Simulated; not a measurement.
# Sb_Mg in MgS (Fm-3m), charge 0, part 3 of 3

How does the lattice of MgS (Fm-3m) respond to Sb_Mg at charge 0, and which states lie at the filling edge? The model is a cell of 54 host atoms with 1 Mg taken out and 1 Sb put in.

Plane-wave PAW DFT, PBEsol; relaxation and single points of a defect supercell.

So far. Step 3 (Single point on the relaxed structure): Under PBEsol at the first k-point of a 2×2×2 shifted mesh, the highest filled state is spin up, spread over 6 of 54 atoms, and the lowest empty one, 0.37 eV above it, is spin down, spread over 7 of 54 atoms.

### 4. One more run at this charge

Level of this step: plane-wave PAW DFT, PBEsol; relaxation of a defect supercell at fixed charge, one choice changed.

The first relaxation is repeated from another random start, with a change in its input.

The input, q0_M1.try0/input.yaml:

```yaml
crystal:
  lattice:
    - [0.0, 2.59095128, 2.59095128]
    - [2.59095128, 0.0, 2.59095128]
    - [2.59095128, 2.59095128, 0.0]
  atoms:
    - { symbol: Mg, position: [0.0, 0.0, 0.0] }
    - { symbol: S, position: [0.5, 0.5, 0.5] }
  supercell: [3, 3, 3]
  defects: [{ substitution: { at: 50, symbol: Sb } }]
basis:
  ecutwfc: 420
  xc_grid: 2
hamiltonian:
  xc: pbesol
kpoints:
  mp_grid: { grid: [1, 1, 1], shift: [0.25, 0.25, 0.25] }
magnetization:
  spin_polarized: true
  initial_magnetization: 1
  spin_locking: { lock_magnetization: hard }
scf:
  occupations: { method: fixed }
  max_iter: 80
output:
  forces: true
  charged_corrections:
    epsilon: 5.53
    static_epsilon: 14.81
    defect_position: [0.666667, 0.666667, 0.333333]
relax:
  f_tol: 0.02
  max_steps: 40
  random_displacement: { amplitude: 0.1, seed: 8750 }
```

The run is started by

```bash
> dft run input.yaml --threads 4 --pin off --max-ram 7536MiB --backend cpu --events-out ev --progress --plain --runs-dir out
```

Numbers of over 12 decimals in the logs are rounded to 6 here.

The program printed:

```text
[...]
Crystal: 54 atoms, lattice volume = 939.229 Å³
Basis set: ecut = 420 eV, 18197 PW (Γ), exchange–correlation on 150×150×150 points (8 copies of the dense FFT grid, shifted against one another)
Bands: 273, of which v1, the nominal top of the filled ones, is band 219 counted from 1 (218 counted from 0)
Symmetry: 1 space group operations
k-points: 1
[...]
Starting moments: Σ|m| = 1 μB on 54 of 54 sites
[...]
SCF iter   1: F=—  HF=-80086.601475 eV  |F-HF|=—  |Δ(HF+E_count)|=         —  Δρ=1.90e-2 (↑1.67e-2 ↓1.90e-2)  dr2=1.42e1  dr2_m=2.02e-2  M=1.000 μB ∫|m|=1.001 μB  β_m=0.30  ethr=3.10e-3  ⟨swp⟩=6.0  Hψ=1810  notcnv=0  defer=98
[...]
SCF iter   8: F=-80084.270062 eV  HF=-80084.270062 eV  |F-HF|=1.19e-7  |Δ(HF+E_count)|=   9.22e-6  Δρ=6.16e-6 (↑6.16e-6 ↓5.27e-6)  dr2=1.44e-6  dr2_m=2.80e-8  M=1.000 μB ∫|m|=1.070 μB  ethr=2.29e-9  ⟨swp⟩=5.5  Hψ=1638  notcnv=0
SCF 1 converged in 8 iterations: F = -80084.270062 eV  dr2 = 1.44e-6
[...]
relax step   1: F+E_penalty+E_count = -80084.27006227 eV  Δ(F+E_penalty+E_count) = +0.000e0 eV  max|allowed force component| = 1.283e0 eV/Å  Δτ_max = 0.0000 Å  (8 SCF iters, dr2 threshold 1.00e-5 eV, accepted)
[...]
relax step   2: F+E_penalty+E_count = -80085.63494244 eV  Δ(F+E_penalty+E_count) = -1.365e0 eV  max|allowed force component| = 4.873e-1 eV/Å  Δτ_max = 0.1832 Å  (5 SCF iters, dr2 threshold 1.00e-4 eV, accepted)
[...]
relax step   5: F+E_penalty+E_count = -80086.05955966 eV  Δ(F+E_penalty+E_count) = -2.034e-2 eV  max|allowed force component| = 1.929e-1 eV/Å  Δτ_max = 0.0520 Å  (5 SCF iters, dr2 threshold 3.24e-6 eV, accepted)
[...]
relax step  10: F+E_penalty+E_count = -80086.07342432 eV  Δ(F+E_penalty+E_count) = -3.246e-4 eV  max|allowed force component| = 2.871e-3 eV/Å  Δτ_max = 0.0037 Å  (5 SCF iters, accepted)
NSCF: frozen V_eff on 1 k-points
[...]
SCF converged after 5 iterations
Magnetization: 1.0000 μB (219.0000 up, 218.0000 down)
Absolute magnetization: 1.0888 μB (∫|ρ↑−ρ↓|, with the PAW one-centre terms)
[...]
Per-site moments (μB) at R_I (Å): [(6.466497314484947e-5, 1.052665), (0.00219815, 1.052780), (0.000166893, 1.066482), [... 51 left out ...]
Free energy (F): -80086.073424 eV
[...]
Internal energy: -80086.073424 eV  (E = F + TS)
E sigma→0 (E₀):  -80086.073424 eV
Fermi energy:    9.256146 (↑ 9.256146, ↓ 6.810082) eV
[...]
--- Forces (eV/Å), atoms counted from 1 ---
  atom   1  Mg     0.00170582    -0.00023333     0.00157630
  atom   2  S     -0.00035487    -0.00107824    -0.00051269
  [... 25 atoms left out ...]
  atom  28  S     -0.00108898     0.00168252     0.00156940
  [... 3 atoms left out ...]
  atom  32  S     -0.00154443     0.00019998     0.00066871
  atom  33  Mg    -0.00098404    -0.00055869    -0.00058470
  atom  34  S      0.00099103    -0.00088767     0.00023154
  [... 9 atoms left out ...]
  atom  44  S      0.00130928     0.00035899    -0.00004414
  atom  45  Mg    -0.00058968     0.00001177    -0.00119833
  atom  46  S      0.00005487     0.00127259    -0.00054008
  atom  47  Mg    -0.00102939     0.00015947    -0.00046261
  [... 2 atoms left out ...]
  atom  50  S     -0.00094581     0.00052169    -0.00009990
  atom  51  Sb    -0.00104762    -0.00137144    -0.00112293
  [... 3 atoms left out ...]
  max |Σ_I F_I| component: 3.99e-5 eV/Å
--- Band table (eV) ---
[...]
--- Relaxed structure (10 steps of the walk, 8 accepted, 0 SCFs on fresh bases) ---
  F+E_penalty+E_count = -80086.07342432 eV   max|allowed force component| = 2.871e-3 eV/Å
  atoms:
    - { symbol: Mg, position: [0.002308, -0.001325, -0.001225] }
    - { symbol: S, position: [0.171541, 0.160278, 0.165737] }
    [... 25 atoms left out ...]
    - { symbol: S, position: [0.496527, 0.496324, 0.505277] }
    [... 3 atoms left out ...]
    - { symbol: S, position: [0.496534, 0.836889, 0.164744] }
    - { symbol: Mg, position: [0.331451, 0.665364, 0.333778] }
    - { symbol: S, position: [0.481145, 0.848822, 0.517273] }
    [... 9 atoms left out ...]
    - { symbol: S, position: [0.854726, 0.480322, 0.148686] }
    - { symbol: Mg, position: [0.671945, 0.330726, 0.329797] }
    - { symbol: S, position: [0.839257, 0.492336, 0.501285] }
    - { symbol: Mg, position: [0.667899, 0.328250, 0.669383] }
    [... 2 atoms left out ...]
    - { symbol: S, position: [0.839234, 0.832913, 0.160746] }
    - { symbol: Sb, position: [0.667950, 0.664579, 0.333008] }
    [... 3 atoms left out ...]
```

The job ended after 3.3 min (4 threads of Arm Neoverse V1, shared host; peak memory 2.7 GiB).

The change under test: another random start. Keys that steer the run, such as step limits, occupations and the start, can differ too, as the input shows.

The steps of the relaxation:

| step | energy less that of the first step (eV) | largest force component (eV/Å) |
| --- | --- | --- |
| 1 | 0.0000 | 1.2830 |
| 2 | -1.3649 | 0.4873 |
| 3 | -1.4601 | 1.5218 |
| 4 | -1.7692 | 0.2276 |
| 5 | -1.7895 | 0.1929 |
| 6 | -1.6884 | 0.4608 |
| 7 | -1.8027 | 0.0430 |
| 8 | -1.8030 | 0.0414 |
| 9 | -1.8029 | 0.0232 |
| 10 | -1.8034 | 0.0029 |

Relaxation steps 6, 9 were tried and not accepted.

The atoms that moved most (Å, from the sites as typed, ahead of the random displacement, the mean shift of all atoms taken out):

| atom | dx | dy | dz | length |
| --- | --- | --- | --- | --- |
| S44 | -0.274 | 0.019 | 0.020 | 0.275 |
| S34 | 0.273 | -0.019 | -0.020 | 0.275 |
| Mg7 | -0.107 | 0.001 | 0.001 | 0.107 |
| Mg23 | 0.107 | -0.002 | -0.001 | 0.107 |
| S32 | 0.031 | -0.049 | 0.007 | 0.059 |
| S28 | 0.031 | 0.007 | -0.049 | 0.059 |
| S46 | -0.031 | 0.049 | -0.007 | 0.058 |
| S50 | -0.031 | -0.007 | 0.049 | 0.058 |

With the change (another random start) the relaxation ends 0.000 eV below the first, level with it.

From the caveats of place-levels on the PBEsol run of this state at a 2×2×2 shifted mesh, each cut to its opening words:

- charge 0 (1 μB): its alignment with the host at atomic sites is doubtful: the cell is too small to show whether the defect's potential has decayed: take a larger one

The relaxation ends 33 meV an atom lower than the displaced start, with a largest force component of 0.0029 eV/Å.

### 5. What came out

```
charge                                                                 : 0
total moment                                                           : 1.00 μB, locked in the input
energy gained in the first finished relaxation of this state as set up : 0.83 eV, from the randomly displaced start
largest displacement from the ideal sites                              : 0.28 Å
neighbours of Sb51                                                     : S 2.64, S 2.64, S 2.64, S 2.64, S 2.86, S 2.87 Å
move of Sb51 off its site                                              : 0.00 Å
highest filled state at the first k-point                              : spin up, spread over 6 of 54 atoms
lowest empty state at the first k-point                                : 0.37 eV above it, spin down, spread over 7 of 54 atoms
largest contact hyperfine coupling                                     : -116 MHz (121Sb, Sb51)
```

**Reading.** At charge 0 the cell relaxes by 0.83 eV from its start (a figure that depends in part on that start) in its first finished relaxation; after the last one (PBEsol) atoms stand up to 0.28 Å from the ideal sites; at the first k-point the highest filled state is spread over 6 of 54 atoms and the lowest empty one lies 0.37 eV above it. place-levels (PBEsol) holds charge 0 at 1 μB, and puts (+1/0) at 2.79 eV above the valence top, with a gap of 2.73 eV. The energy fell by 0.834 eV from the randomly displaced start; against the sites as typed, S34 ends farthest off, by 0.28 Å, once the mean shift is taken out. With the change (another random start) the relaxation ends 0.000 eV below the first, level with it. Limits: PBEsol makes the gap too small and tends to spread out bound carriers; spin–orbit coupling, which can matter with heavy atoms, is left out; force components of up to 0.14 eV/Å remain in a run at the final settings.

[Logs are printed without paths, hosts, clocks, repeated set-up lines and the standing remarks that a program may print on its own settings, such as how far it seeks lower states.]

[Hosts, paths, dates, database ids (printed as entryN), source tags and the programs' standing remarks are cut or masked in the printed files.]

[A defect's name tells the site on which it was built; relaxed atoms can leave that site.]

[For some hosts the program warned that the k-mesh of the response run may be too coarse for force constants and the static dielectric constant; such warnings are not shown here.]
